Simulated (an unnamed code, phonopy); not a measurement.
Computed results, one entry a study.

**Grüneisen parameters and expansion of Ge (Germanium, Fd-3m)**

The structure is cubic, space group Fd-3m (No. 227). The conventional cell has a = 5.676 Å, b = 5.676 Å, c = 5.676 Å, α = 90.00°, β = 90.00°, γ = 90.00°. Ge has 4 Ge at 2.46 Å nearest.

- method: DFT PBEsol, scalar-relativistic, plane waves, PAW
- program: the unnamed code and phonopy 4.10.0
- settings of one run: cutoff 420 eV, 16×16×16 k-mesh, Methfessel-Paxton occupations, smearing width 0.2 eV, search for lower states off, 4×4×4 q-mesh, PAW set soft 2
- cost: 14 runs, 19 min in all on 8 threads of Arm Neoverse V2, shared host (the runs of this entry)
- notes: The fit leaves out the electrons’ free energy, which adds to C_P and to the expansion of a metal at high temperature. This functional closes the gap of a crystal that is a semiconductor, so the runs use smearing; on a Γ-centred mesh partly filled states at the band edge can then soften the optical modes and make the results hang on the k-mesh, which was not tested here. The gap is near zero in part of this series and the runs use smearing, so partly filled states at the band edge can make or hide a soft mode on these k-meshes; denser meshes were not tried.
- volume expansion coefficient at 300 K: 20.29 1e-6/K
- isothermal bulk modulus at 300 K: 64.11 GPa
- C_P at 300 K: 23.28 J/mol-atom/K
- Grüneisen parameter at 300 K: 0.779
- mean mode Grüneisen parameter at 300 K: 0.761

Near room temperature Germanium expands by 20.3 × 10⁻⁶/K in volume by PBEsol, with C_P = 23.3 J/(mol K) per mole of atoms and B_T = 64.1 GPa. C_P at room temperature is 93 % of the classical 3R an atom.

[Hosts, paths, dates, database ids (printed as entryN), source tags and the programs' standing remarks are cut or masked in the printed files.]

[A step with changed settings may run another functional than the one named; its input shows which.]
